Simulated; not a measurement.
# Tc of AlCo (Pm-3m) from its phonons

What Tc do the phonons of AlCo (Pm-3m) give, and how does it depend on μ*? The cell shown first is a relaxed one, from steps not shown here.

Program: an electronic-structure code. Level of theory: DFT PBE, scalar-relativistic, plane waves, PAW; PAW set soft_1. Results are calculated unless marked as measured.

**1. The cell after earlier relaxation steps**

Symmetry: Pm-3m, No. 221, cubic system. Conventional cell: a = 2.851 Å, b = 2.851 Å, c = 2.851 Å, α = 90.00°, β = 90.00°, γ = 90.00°. Nearest to Al lie 8 Co at 2.47 Å. Nearest to Co lie 8 Al at 2.47 Å. Farther neighbours are not listed.

**2. Electron–phonon run: q 3×3×3, k 9×9×9, scattering 16×16×16**

The run that gives the couplings also evaluates McMillan's and Allen and Dynes's formulas and, where asked, the Eliashberg equations, over a range of μ*.

The input, input.yaml:

```yaml
crystal:
  lattice:
    - [2.8514544588, 0.0, 0.0]
    - [0.0, 2.8514544588, 0.0]
    - [0.0, 0.0, 2.8514544588]
  atoms:
    - { symbol: Al, position: [0.0, 0.0, 0.0] }
    - { symbol: Co, position: [0.5, 0.5, 0.5] }
kpoints:
  mp_grid: { grid: [9, 9, 9] }
hamiltonian:
  xc: pbe
  pseudopotentials: { kind: paw, paw: { folder: soft_1 } }
scf:
  occupations: { method: methfessel_paxton, width: 0.2 }
output:
  eigenvalues: true
phonons:
  method: dfpt
  qmesh: [3, 3, 3]
  temperatures: { t_max: 1000, t_step: 50 }
  qpath:
    path:
      - [[0.0, 0.0, 0.0], [0.0, 0.5, 0.0], [0.5, 0.5, 0.0], [0.0, 0.0, 0.0], [0.5, 0.5, 0.5], [0.0, 0.5, 0.0]]
      - [[0.5, 0.5, 0.5], [0.5, 0.5, 0.0]]
    npoints: 6
  electrical_resistivity:
    mesh: [16, 16, 16]
    temperatures: [20.0, 50.0, 80.0, 100.0, 150.0, 200.0, 273.0, 300.0, 400.0, 500.0, 600.0, 800.0]
  superconductivity: { mesh: [16, 16, 16] }
```

On the command line:

```sh
> dft run input.yaml --threads 16 --pin off --max-ram 92160MiB --backend cuda --events-out ev --progress --plain --runs-dir out --max-vram 78GiB
```

Numbers of over 12 decimals in the logs are rounded to 6 here.

Log:

```text
Engine: dft, aarch64-unknown-linux-gnu
Pseudopotentials: kind: paw
Pseudopotential: Al, paw, valence charge 3, recommended cutoff 420 eV (normal), soft_1/Al.paw
Pseudopotential: Co, paw, valence charge 17, recommended cutoff 420 eV (normal), soft_1/Co.paw
Functional definition: PBE
  parameter kappa = 0.804
  parameter beta = 0.066725
  exchange = pbe_x(kappa = kappa, mu = beta*pi^2/3)
  correlation = pbe_c(beta = beta)
[...]
Crystal: 2 atoms, lattice volume = 23.185 Å³
Basis set: ecut = 420 eV, 461 PW (Γ), exchange–correlation on 40×40×40 points (8 copies of the dense FFT grid, shifted against one another)
Bands: 14, of which v1, the nominal top of the filled ones, is band 10 counted from 1 (9 counted from 0)
Symmetry: 48 space group operations
k-points: 35 of 729
Non-local potential: Al, projectors of the file, l = 0: 2, l = 1: 2, l = 2: 1
Non-local potential: Co, projectors of the file, l = 0: 3, l = 1: 2, l = 2: 3, l = 3: 1
PAW form: soft (Blöchl's): semilocal exchange-correlation on the pseudo side does not see the compensation charge
PAW one-centre angular grid: Al, 110 points (default); XC on 64 Gauss nodes
PAW one-centre angular grid: Co, 590 points (default); XC on 64 Gauss nodes
Initial density: superposition of atomic densities (chi_scale 0.1, normalization cell, long waves kept (reshape's long-wave potential 0.00 eV rms))
Initial wavefunctions: pseudopotential atomic-orbital guess
[...]
Functional: x = pbe(κ = 0.804, μ = 0.219515), c = pbe(β = 0.066725)
SCF iter   1: F=—  HF=-5665.085078 eV  |F-HF|=—  |Δ(HF+E_count)|=         —  Δρ=8.86e-2  dr2=1.49e0  ethr=3.10e-3  ⟨swp⟩=4.1  Hψ=2243  notcnv=0
preconditioner: auto → none  [insulator: Δε(μ)=0.173 eV  Ē_g=8.522 eV  σ=0.200 eV  W_gap=0.66  n_scr=6 (ndim 8)  ℏωp=26.7 eV  f_vac=0.000  D(μ)=0.59/eV (n_scr^D=0)  ε∞_Penn≈10.8]
SCF iter   2: F=—  HF=-5664.903497 eV  |F-HF|=—  |Δ(HF+E_count)|=   1.82e-1  S|Δr|=    0.00e0  Δρ=4.20e-2  dr2=3.25e-1  ethr=3.10e-3  ⟨swp⟩=2.0  Hψ=900  notcnv=0
[...]
SCF iter   8: F=-5664.846687 eV  HF=-5664.846687 eV  |F-HF|=5.46e-12  |Δ(HF+E_count)|=  5.91e-11  S|Δr|=    0.00e0  Δρ=1.53e-7  dr2=3.44e-12  ethr=1.00e-12  ⟨swp⟩=4.0  Hψ=2269  notcnv=0
SCF 1 converged in 8 iterations: F = -5664.846687 eV  dr2 = 3.44e-12
  greatest PAW one-centre occupation: 1.000 electrons in one spin orbital (limit 2), on the Co atom at site 1 (counted from 0), in its partial waves of l = 1
[...]
iter 1 solved again at ethr=8.65e-9 eV; its pass at ethr=3.10e-3 eV (dr2=1.73e-6 eV) is discarded
SCF iter   1: F=—  HF=-5664.846687 eV  |F-HF|=—  |Δ(HF+E_count)|=         —  Δρ=1.68e-7  dr2=5.37e-12  ethr=8.65e-9  ⟨swp⟩=3.0  Hψ=3718  notcnv=0
eigensolver tolerance schedule: the retry pair's looser diagonalisation over-reported the residual by 321809.00 of it (diagonalisation noise at 8.76 of the residual, at the tolerance the schedule requests for it); recorded, not acted on — ethr = c·dr2/N_el stays at c = 1.0e-1
preconditioner: auto → none  [insulator: Δε(μ)=0.160 eV  Ē_g=8.260 eV  σ=0.200 eV  W_gap=0.62  n_scr=6 (ndim 8)  ℏωp=26.7 eV  f_vac=0.000  D(μ)=0.69/eV (n_scr^D=6)  ε∞_Penn≈11.5]
SCF iter   2: F=—  HF=-5664.846687 eV  |F-HF|=—  |Δ(HF+E_count)|=  7.23e-10  S|Δr|=    0.00e0  Δρ=2.46e-7  dr2=1.02e-11  ethr=1.00e-12  ⟨swp⟩=5.1  Hψ=2206  notcnv=0
SCF iter   3: F=-5664.846687 eV  HF=-5664.846687 eV  |F-HF|=3.64e-12  |Δ(HF+E_count)|=    0.00e0  S|Δr|=    0.00e0  Δρ=1.53e-7  dr2=4.21e-12  ethr=1.00e-12  ⟨swp⟩=1.0  Hψ=1121  notcnv=0
SCF 2 converged in 3 iterations: F = -5664.846687 eV  dr2 = 4.21e-12
phonons: the bands overlap, so this run is a metal and interpolates without the dipole-dipole term. If the crystal is really an insulator or semiconductor, its LO-TO splitting is missing
[...]
NSCF: frozen V_eff on 35 k-points, pencils in batches of 32, up to order 56
[...]
NSCF: frozen V_eff on 35 k-points
[...]
SCF 3 converged in 8 iterations: F = -5664.846687 eV  dr2 = 3.51e-12
[...]
SCF converged after 8 iterations
[...]
Hall coefficient in a weak field at 50 K (a third of the trace): 4.630e-10 m³/C (as a tensor it moves by 29.3 % between the two finest meshes); by each state's relaxation time: 3.333e-10 m³/C; by a constant relaxation time: 1.138e-10 m³/C
  mean free path at 80 K (of a tensor a third of its trace): 1092 nm by what each carries, 596 by the Fermi surface alone
  Hall coefficient in a weak field at 80 K (a third of the trace): 3.176e-10 m³/C (as a tensor it moves by 28.0 % between the two finest meshes); by each state's relaxation time: 2.595e-10 m³/C; by a constant relaxation time: 1.152e-10 m³/C
  mean free path at 100 K (of a tensor a third of its trace): 534 nm by what each carries, 301 by the Fermi surface alone
  Hall coefficient in a weak field at 100 K (a third of the trace): 2.595e-10 m³/C (as a tensor it moves by 28.3 % between the two finest meshes); by each state's relaxation time: 2.349e-10 m³/C; by a constant relaxation time: 1.153e-10 m³/C
  mean free path at 150 K (of a tensor a third of its trace): 183 nm by what each carries, 113 by the Fermi surface alone
  Hall coefficient in a weak field at 150 K (a third of the trace): 1.876e-10 m³/C (as a tensor it moves by 24.9 % between the two finest meshes); by each state's relaxation time: 2.065e-10 m³/C; by a constant relaxation time: 1.152e-10 m³/C
  mean free path at 200 K (of a tensor a third of its trace): 103 nm by what each carries, 66.5 by the Fermi surface alone
  Hall coefficient in a weak field at 200 K (a third of the trace): 1.605e-10 m³/C (as a tensor it moves by 19.5 % between the two finest meshes); by each state's relaxation time: 1.933e-10 m³/C; by a constant relaxation time: 1.153e-10 m³/C
  mean free path at 273 K (of a tensor a third of its trace): 62.9 nm by what each carries, 41.9 by the Fermi surface alone
  Hall coefficient in a weak field at 273 K (a third of the trace): 1.445e-10 m³/C (as a tensor it moves by 14.4 % between the two finest meshes); by each state's relaxation time: 1.836e-10 m³/C; by a constant relaxation time: 1.162e-10 m³/C
  mean free path at 300 K (of a tensor a third of its trace): 55.3 nm by what each carries, 37.0 by the Fermi surface alone
  Hall coefficient in a weak field at 300 K (a third of the trace): 1.411e-10 m³/C (as a tensor it moves by 13.4 % between the two finest meshes); by each state's relaxation time: 1.815e-10 m³/C; by a constant relaxation time: 1.168e-10 m³/C
  mean free path at 400 K (of a tensor a third of its trace): 39.3 nm by what each carries, 26.1 by the Fermi surface alone
  Hall coefficient in a weak field at 400 K (a third of the trace): 1.328e-10 m³/C (as a tensor it moves by 12.2 % between the two finest meshes); by each state's relaxation time: 1.769e-10 m³/C; by a constant relaxation time: 1.196e-10 m³/C
  mean free path at 500 K (of a tensor a third of its trace): 31.4 nm by what each carries, 20.4 by the Fermi surface alone
  Hall coefficient in a weak field at 500 K (a third of the trace): 1.295e-10 m³/C (as a tensor it moves by 11.7 % between the two finest meshes); by each state's relaxation time: 1.769e-10 m³/C; by a constant relaxation time: 1.235e-10 m³/C
  mean free path at 600 K (of a tensor a third of its trace): 26.5 nm by what each carries, 16.9 by the Fermi surface alone
  Hall coefficient in a weak field at 600 K (a third of the trace): 1.316e-10 m³/C (as a tensor it moves by 8.0 % between the two finest meshes); by each state's relaxation time: 1.812e-10 m³/C; by a constant relaxation time: 1.284e-10 m³/C
  mean free path at 800 K (of a tensor a third of its trace): 20.7 nm by what each carries, 12.9 by the Fermi surface alone
  Hall coefficient in a weak field at 800 K (a third of the trace): 1.554e-10 m³/C (as a tensor it moves by 10.9 % between the two finest meshes); by each state's relaxation time: 2.042e-10 m³/C; by a constant relaxation time: 1.402e-10 m³/C
  the resistivity times a path that all electrons share, by the Fermi surface of the deck's mesh alone (a third of the trace): 1.877e-15 Ω·m²
  not converged in the mesh (λ; λ_tr; the resistivity at 20 K by 3.72 %; the resistivity at 50 K by 38.39 %; the resistivity at 80 K by 50.54 %; the resistivity at 100 K by 53.71 %; the resistivity at 150 K by 56.47 %; the resistivity at 200 K by 57.72 %; the resistivity at 273 K by 59.26 %; the resistivity at 300 K by 59.80 %; the resistivity at 400 K by 61.49 %; the resistivity at 500 K by 62.89 %; the resistivity  [...]
  vibrations of 27 cells: unjudged by the run; compare a larger repeat
  the changes of the potential over all sites missed a rigid shift's by 0.00 % (the site terms' by 0.00 %)
  at the force constants' own smearing the fine mesh and the k-points of their solves give squared frequencies that differ by 2.0 % of the larger at the most, at (0, 0, 0.3333)
--- Superconductivity: potentials and phonons of a 3×3×3 supercell ---
           mesh         λ    ħω_log (meV)  μ* declared at (meV)
       16×16×16    0.0658          25.452               29.941
          8×8×8    0.0697          26.899               30.360
          4×4×4    0.0735          29.792               33.007
  λ by the species' shares of the modes' patterns: Al 0.0201, Co 0.0458
  with the Fermi level up to 49.9 meV (the hardest mode) off, states and modes as they are: density of states 0.3037 to 0.4218 /eV of one spin and cell, λ 0.0535 to 0.0863
  transition temperature on the deck's mesh (K), isotropic and anisotropic, restricted to the Fermi surface (FSR) and over the full bandwidth (FBW), and the last with the density of states resolved in a narrower window:
        μ*   McMillan   Allen–Dynes      iso. FSR      iso. FBW    aniso. FSR    aniso. FBW  narrow window
      0.08          -             -    none_found    none_found    none_found    none_found     none_found
      0.10          -             -    none_found    none_found    none_found    none_found     none_found
      0.12          -             -    none_found    none_found    none_found    none_found     none_found
      0.13          -             -    none_found    none_found    none_found    none_found     none_found
      0.14          -             -    none_found    none_found    none_found    none_found     none_found
      0.16          -             -    none_found    none_found    none_found    none_found     none_found
      0.20          -             -    none_found    none_found    none_found    none_found     none_found
  none_found: no transition down to 0.1 K
  isotope coefficients −∂ln Tc/∂ln M under μ* = 0.13, the force constants as they are, of the isotropic transitions restricted to the Fermi surface and over the full bandwidth: Al - and -, Co - and -
  not converged in the mesh (λ): between neighbouring meshes, the two finest first, λ moves by 5.86 % and 5.39 % and the anisotropic transition temperature over the full bandwidth at μ* = 0.13 by nothing (neither mesh has one) and nothing (neither mesh has one); converged means that the two finest part by at most 2.00 % and 5.00 %
  vibrations of 27 cells: unjudged by the run; compare a larger repeat
  the changes of the potential over all sites missed a rigid shift's by 0.00 % (the site terms' by 0.00 %)
  at the force constants' own smearing the fine mesh and the k-points of their solves give squared frequencies that differ by 2.0 % of the larger at the most, at (0, 0, 0.3333)
```

Elapsed: 13 s, on 1 × NVIDIA GB200 with 16 threads of Arm Neoverse V2, shared host; peak memory 2 GiB.

Reading the cycles: dr2 is the Hartree energy of the density residual (eV), the measure of convergence; HF is the Harris–Foulkes estimate of the energy, which meets the free energy F at convergence.

This run has no spin polarisation, although Co can carry a moment.

Numbers from this step:

```yaml
volume_per_atom: 11.59 Å³/atom
metallic_on_mesh: yes
gap_on_the_k_mesh: 0 eV
zero_point_energy: 0.09967 eV/cell
share_of_imaginary_modes_in_the_plain_interpolation_between_solved_wavevectors: 0
highest_frequency_solved_or_plainly_interpolated: 410.3 cm⁻¹
debye_temperature_second_moment: 519 K
resistivity_at_300_k: 5.077 μΩ cm
coupling_constant_lambda: 0.06584
density_of_states_at_the_fermi_level: 0.345 states/eV a spin and cell
log_mean_phonon_energy_omega_log: 25.45 meV
transport_coupling_constant_lambda_tr: 0.06517, 0.06517, 0.06517 (xx, yy, zz)
drude_plasma_energy: 3.632, 3.632, 3.632 eV (xx, yy, zz)
resistivity_times_mean_free_path: 18.77, 18.77, 18.77 × 10⁻¹⁶ Ω m² (xx, yy, zz)
second_moment_phonon_energy_omega: 29.94 meV
coupling_lambda_by_branch: 0.0124, 0.0128, 0.025, 0.0017, 0.00254, 0.0114 (branches by rank of frequency)
```

Transition temperatures:

```
  μ*
0.08
 0.1
0.12
0.13
0.14
0.16
 0.2
```

**3. Resistivity: q 4×4×4, k 12×12×12, scattering 20×20×20**

The next rung changes the q mesh, which sets the reach of the force constants and couplings; the k mesh of the density and its response; the scattering mesh, which samples the Fermi surface.

input.yaml, the sections that differ from step 2:

```yaml
kpoints:
  mp_grid: { grid: [12, 12, 12] }
phonons:
  method: dfpt
  qmesh: [4, 4, 4]
  temperatures: { t_max: 1000, t_step: 50 }
  qpath:
    path:
      - [[0.0, 0.0, 0.0], [0.0, 0.5, 0.0], [0.5, 0.5, 0.0], [0.0, 0.0, 0.0], [0.5, 0.5, 0.5], [0.0, 0.5, 0.0]]
      - [[0.5, 0.5, 0.5], [0.5, 0.5, 0.0]]
    npoints: 6
  electrical_resistivity:
    mesh: [20, 20, 20]
    temperatures: [20.0, 50.0, 80.0, 100.0, 150.0, 200.0, 273.0, 300.0, 400.0, 500.0, 600.0, 800.0]
  superconductivity: { mesh: [20, 20, 20] }
# crystal, hamiltonian, scf, output: as in step 2
```

Log:

```text
[...]
Crystal: 2 atoms, lattice volume = 23.185 Å³
Basis set: ecut = 420 eV, 461 PW (Γ), exchange–correlation on 40×40×40 points (8 copies of the dense FFT grid, shifted against one another)
Bands: 14, of which v1, the nominal top of the filled ones, is band 10 counted from 1 (9 counted from 0)
Symmetry: 48 space group operations
k-points: 84 of 1728
[...]
SCF iter   1: F=—  HF=-5665.082595 eV  |F-HF|=—  |Δ(HF+E_count)|=         —  Δρ=8.95e-2  dr2=1.52e0  ethr=3.10e-3  ⟨swp⟩=4.0  Hψ=5388  notcnv=0
[...]
SCF iter   2: F=—  HF=-5665.072977 eV  |F-HF|=—  |Δ(HF+E_count)|=   9.62e-3  S|Δr|=    0.00e0  Δρ=8.51e-2  dr2=1.45e0  ethr=3.10e-3  ⟨swp⟩=1.5  Hψ=1898  notcnv=0
[...]
SCF iter   9: F=-5664.843709 eV  HF=-5664.843709 eV  |F-HF|=1.82e-12  |Δ(HF+E_count)|=  1.86e-10  S|Δr|=    0.00e0  Δρ=6.08e-8  dr2=3.20e-13  ethr=1.00e-12  ⟨swp⟩=3.8  Hψ=5363  notcnv=0
SCF 1 converged in 9 iterations: F = -5664.843709 eV  dr2 = 3.20e-13
[...]
SCF iter   2: F=-5664.843709 eV  HF=-5664.843709 eV  |F-HF|=7.28e-12  |Δ(HF+E_count)|=  7.88e-10  S|Δr|=    0.00e0  Δρ=2.22e-7  dr2=7.08e-12  ethr=1.00e-12  ⟨swp⟩=2.9  Hψ=5711  notcnv=0
SCF 2 converged in 2 iterations: F = -5664.843709 eV  dr2 = 7.08e-12
[...]
NSCF: frozen V_eff on 84 k-points, pencils in batches of 32, up to order 56
[...]
NSCF: frozen V_eff on 84 k-points
[...]
SCF 3 converged in 9 iterations: F = -5664.843709 eV  dr2 = 3.23e-13
[...]
SCF converged after 9 iterations
[...]
vibrations of 64 cells: unjudged by the run; compare a larger repeat
[...]
--- Superconductivity: potentials and phonons of a 4×4×4 supercell ---
           mesh         λ    ħω_log (meV)  μ* declared at (meV)
       20×20×20    0.0651          24.835               29.647
       10×10×10    0.0687          26.301               30.265
          5×5×5    0.0634          28.220               31.170
  λ by the species' shares of the modes' patterns: Al 0.0197, Co 0.0454
[...]
0.08          -             -    none_found    none_found    none_found    none_found     none_found
      0.10          -             -    none_found    none_found    none_found    none_found     none_found
      0.12          -             -    none_found    none_found    none_found    none_found     none_found
      0.13          -             -    none_found    none_found    none_found    none_found     none_found
      0.14          -             -    none_found    none_found    none_found    none_found     none_found
      0.16          -             -    none_found    none_found    none_found    none_found     none_found
      0.20          -             -    none_found    none_found    none_found    none_found     none_found
  none_found: no transition down to 0.1 K
[...]
vibrations of 64 cells: unjudged by the run; compare a larger repeat
[...]
```

It took 24 s on 1 × NVIDIA GB200 with 16 threads; peak memory 3.1 GiB.

This step gave:

```yaml
zero_point_energy: 0.09957 eV/cell
highest_frequency_solved_or_plainly_interpolated: 399.2 cm⁻¹
resistivity_at_300_k: 4.634 μΩ cm
coupling_constant_lambda: 0.06513
density_of_states_at_the_fermi_level: 0.3424 states/eV a spin and cell
log_mean_phonon_energy_omega_log: 24.83 meV
transport_coupling_constant_lambda_tr: 0.06253, 0.06253, 0.06253 (xx, yy, zz)
drude_plasma_energy: 3.733, 3.733, 3.733 eV (xx, yy, zz)
resistivity_times_mean_free_path: 18.28, 18.28, 18.28 × 10⁻¹⁶ Ω m² (xx, yy, zz)
second_moment_phonon_energy_omega: 29.65 meV
coupling_lambda_by_branch: 0.0132, 0.0124, 0.0243, 0.00168, 0.00261, 0.0109 (branches by rank of frequency)
```

Transition temperatures:

```
  μ*
0.08
 0.1
0.12
0.13
0.14
0.16
 0.2
```

(Continued in part 2 of 2.)

[Logs are printed without paths, hosts, clocks, repeated set-up lines and the standing remarks that a program may print on its own settings, such as how far it seeks lower states.]

[Hosts, paths, dates, database ids (printed as entryN), source tags and the programs' standing remarks are cut or masked in the printed files.]
